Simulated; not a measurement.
# The complex V_Si-N_C in SiC (F-43m) at charge +1, part 2 of 2

Wanted: the geometry of V_Si-N_C at charge +1 in SiC (F-43m), and the states that it brings. We take a cell of 54 host atoms with 1 site emptied and N put on another atom's site.

Plane-wave PAW DFT, r2SCAN; relaxation and single points of a defect supercell at fixed charge in a uniform background.

So far: The structure; Relaxation, r2SCAN.

## (3) Single point on the relaxed structure

Level of this step: plane-wave PAW DFT, r2SCAN; single point of a charged defect supercell on the structure relaxed with r2SCAN; PAW set soft_1.

This run also reports how far each state near the gap is spread, and the spin density at the nuclei.

qp1_M2.point/input.yaml

```yaml
crystal:
  checkpoint: "../qp1_M2.relax.run"
  host: checkpoint
total_charge: 1
basis:
  ecutwfc: 500
  xc_grid: 2
hamiltonian:
  xc: r2scan
  pseudopotentials: { kind: paw, paw: { folder: soft_1 } }
kpoints:
  mp_grid: { grid: [2, 2, 2], shift: [0.5, 0.5, 0.5] }
magnetization:
  spin_polarized: true
  initial_magnetization: 2
  spin_locking: { lock_magnetization: hard }
scf:
  occupations: { method: fixed }
  max_iter: 60
output:
  forces: true
  eigenvalues: true
  charged_corrections:
    epsilon: 7.06
    static_epsilon: 10.43
    defect_position: [0.375, 0.541667, 0.708333]
  eigenstates: { localisation: true }
  populations: true
  efg: {}
checkpoint:
  read: "../qp1_M2.relax.run"
  write: "../qp1_M2.point.run"
  compress: false
  write_wavefunctions: false
  write_every: 100000
```

Run with:

```console
> dft run input.yaml --threads 4 --pin off --max-ram 7536MiB --backend cpu --events-out ev --progress --plain --runs-dir out
```

Numbers of over 12 decimals in the logs are rounded to 6 here.

The program printed:

```text
[...]
crystal.checkpoint: the structure is that of <dir>, a `relax` run, at its step 7: its result, under r2scan at a charge of 1 e; 53 atoms read, 0 with a starting moment; crystal.structure_sha256 for this input is
[...]
Crystal: 53 atoms, lattice volume = 558.142 Å³
Basis set: ecut = 500 eV, 14163 PW (Γ), exchange–correlation on 144×144×144 points (8 copies of the dense FFT grid, shifted against one another)
Bands: 160, of which v1, the nominal top of the filled ones, is band 106 counted from 1 (105 counted from 0)
Symmetry: 1 space group operations
[...]
k-points: 4 of 8 (time reversal used)
[...]
Stability of the state it starts from, as read at its close in the collinear treatment: not read, because the mixer in use, unlike msr1, does not test its closes by its own steps (another_mixer); its run was given moments
Starting moments: Σ|m| = 2 μB on 53 of 53 sites; this step starts from the density that it was given
[...]
SCF iter   1: F=—  HF=-23564.364155 eV  |F-HF|=—  |Δ(HF+E_count)|=         —  Δρ=1.19e-6 (↑1.17e-6 ↓1.19e-6)  dr2=2.36e-8  dr2_τ=1.21e-10  dr2_m=3.83e-11  M=2.000 μB ∫|m|=3.205 μB  β_m=1.20  ethr=3.53e-11  ⟨swp⟩=3.5  Hψ=2990  notcnv=0
[...]
SCF iter   2: F=-23564.364155 eV  HF=-23564.364155 eV  |F-HF|=9.99e-9  |Δ(HF+E_count)|=   7.45e-9  Δρ=9.18e-7 (↑9.11e-7 ↓9.18e-7)  dr2=1.44e-8  dr2_τ=6.96e-11  dr2_m=1.08e-11  M=2.000 μB ∫|m|=3.205 μB  ethr=1.11e-11  ⟨swp⟩=2.0  Hψ=2160  notcnv=0
SCF 1 converged in 2 iterations: F = -23564.364155 eV  dr2 = 1.44e-8
[...]
this state was not tested for a lower state beside it, because the mixer in use, unlike msr1, does not test its closes by its own steps (another_mixer; see scf.mixing.algorithm and scf.lower_state_search)
SCF converged after 2 iterations
Magnetization: 2.0000 μB (107.0000 up, 105.0000 down)
Absolute magnetization: 3.2133 μB (∫|ρ↑−ρ↓|, with the PAW one-centre terms)
[...]
Per-site moments (μB) at R_I (Å): [(0.000576382, 0.777193), (0.015641, 0.777193), (0.000587515, 0.777436), [... 50 left out ...]
Free energy (F): -23564.364155 eV
[...]
Internal energy: -23564.364155 eV  (E = F + TS)
E sigma→0 (E₀):  -23564.364155 eV
Fermi energy:    8.900083 (↑ 9.038953, ↓ 8.761213) eV
[...]
--- Forces (eV/Å), atoms counted from 1 ---
  atom   1  Si    -0.00267684     0.00234004     0.00279555
  atom   2  C      0.00074061    -0.00184856    -0.00170446
  [... 15 atoms left out ...]
  atom  18  C     -0.00002628     0.00014951    -0.00290371
  [... 6 atoms left out ...]
  atom  25  Si     0.00051887    -0.00729638     0.00145920
  [... 2 atoms left out ...]
  atom  28  C      0.00035029     0.00088802     0.00112568
  atom  29  Si     0.00820507     0.00052241     0.00477760
  atom  30  N     -0.00557457     0.00235054     0.00106581
  [... 3 atoms left out ...]
  atom  34  C      0.00100447     0.00309402    -0.00520272
  atom  35  C     -0.00016836     0.00202236    -0.00138050
  [... 9 atoms left out ...]
  atom  45  C      0.00130970    -0.00036718     0.00020452
  atom  46  Si     0.00471607    -0.00737770    -0.00204580
  atom  47  C      0.00107992    -0.00168181    -0.00186230
  [... 6 atoms left out ...]
  max |Σ_I F_I| component: 7.15e-3 eV/Å
--- PAW observables at the nuclei: V_zz in 10²¹ V/m², potentials from the cell's mean, atoms counted from 1 ---
  [... 34 lines on atoms farther from the defect left out ...]
  atom  18  C  V_zz =    +3.677356   η = 0.0517   by run symmetry: allowed
            electrostatic potential = -417.938696 V   contact ρ = 867.084642 e/Å³   contact ρ_s (e/Å³): all electrons +0.831547, valence +1.358027
  [... 12 lines on atoms farther from the defect left out ...]
  atom  25  Si V_zz =    +2.194564   η = 0.0919   by run symmetry: allowed
[...]
atom  28  C  V_zz =    +0.279281   η = 0.7050   by run symmetry: allowed
[...]
atom  29  Si V_zz =    +2.058913   η = 0.2320   by run symmetry: allowed
[...]
atom  30  N  V_zz =    -3.520541   η = 0.0466   by run symmetry: allowed
[...]
atom  34  C  V_zz =    +6.019778   η = 0.0208   by run symmetry: allowed
[...]
atom  35  C  V_zz =    +3.647864   η = 0.0520   by run symmetry: allowed
[...]
atom  45  C  V_zz =    +0.337343   η = 0.7731   by run symmetry: allowed
[...]
atom  46  Si V_zz =    +2.166352   η = 0.2562   by run symmetry: allowed
[...]
atom  47  C  V_zz =    +0.332025   η = 0.3556   by run symmetry: allowed
[...]
--- Charged-cell corrections in eV (Makov–Payne, q = +1.000 e, ε = 7.060 of the electrons, 10.430 with the ions) ---
[...]
E_corr1          = +0.357746  (monopole, q²α_M/2εL)
  F Makov-Payne    = n/a  (the rows are of the electrons' constant alone; dft place-levels tells what screens the charge)
[...]
--- Band table (eV; the first three rows and the last of 8) ---
[...]
[... further k-points left out ...]
--- Löwdin populations: 53 sites ---
  site symbol       q [e]    m [muB]
     0     Si      2.9304    -0.0033
     1      C      4.9538     0.0251
  [... 15 atoms left out ...]
    17      C      4.7295     0.8125
  [... 6 atoms left out ...]
    24     Si      2.8455    -0.0136
  [... 2 atoms left out ...]
    27      C      4.9520     0.0248
    28     Si      2.8436    -0.0042
    29      N      5.8451     0.1397
  [... 3 atoms left out ...]
    33      C      4.6727    -0.4812
    34      C      4.7293     0.8086
  [... 9 atoms left out ...]
    44      C      4.9535     0.0205
    45     Si      2.8441    -0.0050
    46      C      4.9550     0.0260
  [... 6 atoms left out ...]
  spilling = 0.010313 (of n_electrons = 212.000000)
```

The job ended after 39 s (4 threads of Arm Neoverse V2, shared host; peak memory 2.7 GiB; 2.5 min of CPU time).

States next to the filling edge at the first k-point, on the run's own zero (eigenstates.tsv). The participation number counts the atoms that a state is spread over, of 53; bands count from 0.

```csv
spin,band,energy (eV),occupation,participation,largest share on,share
down,99,8.120,1.00,39.5,C43,0.04
down,100,8.129,1.00,39.0,C41,0.04
down,101,8.278,1.00,32.6,C2,0.06
down,102,8.302,1.00,35.5,C35,0.06
down,103,8.635,1.00,28.3,C34,0.09
down,104,8.761,1.00,34.3,C37,0.05
down,105,9.147,0.00,12.6,C34,0.20
down,106,10.403,0.00,6.3,C35,0.35
down,107,11.126,0.00,4.7,C18,0.41
down,108,11.978,0.00,47.1,Si9,0.04
down,109,12.024,0.00,48.1,Si27,0.03
up,101,8.166,1.00,32.7,C16,0.06
up,102,8.207,1.00,36.6,C12,0.05
up,103,8.471,1.00,23.6,N30,0.12
up,104,8.657,1.00,33.3,C35,0.06
up,105,8.784,1.00,18.6,C35,0.18
up,106,9.037,1.00,9.3,C18,0.27
up,107,10.373,0.00,3.3,C34,0.54
up,108,11.946,0.00,48.0,Si9,0.03
up,109,11.973,0.00,47.2,Si9,0.04
up,110,12.015,0.00,47.9,Si11,0.03
up,111,12.749,0.00,43.6,Si33,0.04
```

Under r2SCAN at the first k-point of a 2×2×2 shifted mesh, the highest filled state is spin up, spread over 9 of 53 atoms, and the lowest empty one, 0.11 eV above it, is spin down, spread over 13 of 53 atoms.

Valence electrons by atom (Löwdin), nearest atoms first, with the excess over far atoms of the same element, which can also hold differences between inequivalent host sites (the log counts sites from 0):

```csv
atom,distance from the centre (Å),electrons,excess
N30,1.16,5.845,-
Si46,2.35,2.844,-0.089
Si25,2.35,2.846,-0.088
Si29,2.35,2.844,-0.090
C35,2.55,4.729,-0.217
C18,2.56,4.730,-0.217
C34,2.59,4.673,-0.274
C45,3.20,4.953,0.007
```

The largest moments in the atoms' spheres: C35 0.41, C18 0.41, C34 -0.24, N30 0.10, C53 0.08, C24 0.06 μB.

Contact couplings A = (2/3) μ0 ge μB gN μN ρs / (2S h), for each element's most abundant magnetic isotope:

```csv
atom,isotope,distance from the centre (Å),contact spin density (e/Å³),A (MHz)
C35,13C,2.55,0.842,70.1
C18,13C,2.56,0.832,69.3
C34,13C,2.59,-0.406,-33.8
Si13,29Si,3.22,-0.340,22.4
Si31,29Si,3.21,-0.340,22.4
C53,13C,4.95,0.247,20.6
Si5,29Si,3.90,-0.301,19.8
Si23,29Si,3.90,-0.297,19.6
Si17,29Si,3.22,-0.244,16.1
Si52,29Si,3.22,-0.235,15.5
```

From the caveats of place-levels on the r2SCAN run of this state at a 2×2×2 shifted mesh, each cut to its opening words:

- charge +1 (2 μB): it parts from the run at its places by a charge that spreads by about 2.9 Å along one vector (1.3 Å or more is wide), by its potential at epsilon 7.06, taken [...]
- charge +1 (2 μB): its alignment with the host at atomic sites is doubtful: the mean over the far sites moves by -0.0515 eV from their farther parts to their nearer, more than [...]
- charge +1 (2 μB): its moments are held at its close (magnetization.spin_locking), by a field of 0.190 eV a Bohr magneton, and its energy and levels are of the state that this [...]
- charge +1 (2 μB): filled levels lie above empty ones at the fixed electron count
- charge +1 (2 μB): flagged: stability check not made

## (4) Summary of results

| Item | Value |
| --- | --- |
| charge | +1 |
| total moment | 2.00 μB, locked in the input |
| energy over the lowest state of this charge, uncorrected | 0.14 eV |
| energy gained in the first finished relaxation of this state as set up | 2.57 eV, from the randomly displaced start |
| largest displacement from the ideal sites | 0.24 Å |
| atoms nearest to the centre | N 1.16, Si 2.35, Si 2.35, Si 2.35, C 2.55, C 2.56, C 2.59 Å |
| highest filled state at the first k-point | spin up, spread over 9 of 53 atoms |
| lowest empty state at the first k-point | 0.11 eV above it, spin down, spread over 13 of 53 atoms |
| largest moment in an atom's sphere | 0.41 μB on C35; 1 other comes within a tenth of that |
| largest contact hyperfine coupling | 70 MHz (13C, C35) |

At charge +1 the cell relaxes by 2.57 eV from its start (a figure that depends in part on that start) in its first finished relaxation; after the last one (r2SCAN) atoms stand up to 0.24 Å from the ideal sites; at the first k-point the highest filled state is spread over 9 of 53 atoms and the lowest empty one lies 0.11 eV above it. place-levels (r2SCAN) holds charge +1 at 0 μB (lowest) and 2 μB (0.14 eV over the lowest), and puts (+1/0) at -0.08 eV above the valence top, with a gap of 1.71 eV. Another run of this charge, with another spin or start, lies 0.14 eV lower under r2SCAN at a 2×2×2 shifted mesh, a margin that sampling or further relaxation can turn. The energy fell by 2.573 eV from the randomly displaced start; against the sites as typed, C34 ends farthest off, by 0.24 Å, once the mean shift is taken out. Limits: r2SCAN makes the gap too small and tends to spread out bound carriers.

[Logs are printed without paths, hosts, clocks, repeated set-up lines and the standing remarks that a program may print on its own settings, such as how far it seeks lower states.]

[Hosts, paths, dates, database ids (printed as entryN), source tags and the programs' standing remarks are cut or masked in the printed files.]

[A defect's name tells the site on which it was built; relaxed atoms can leave that site.]

[For some hosts the program warned that the k-mesh of the response run may be too coarse for force constants and the static dielectric constant; such warnings are not shown here.]
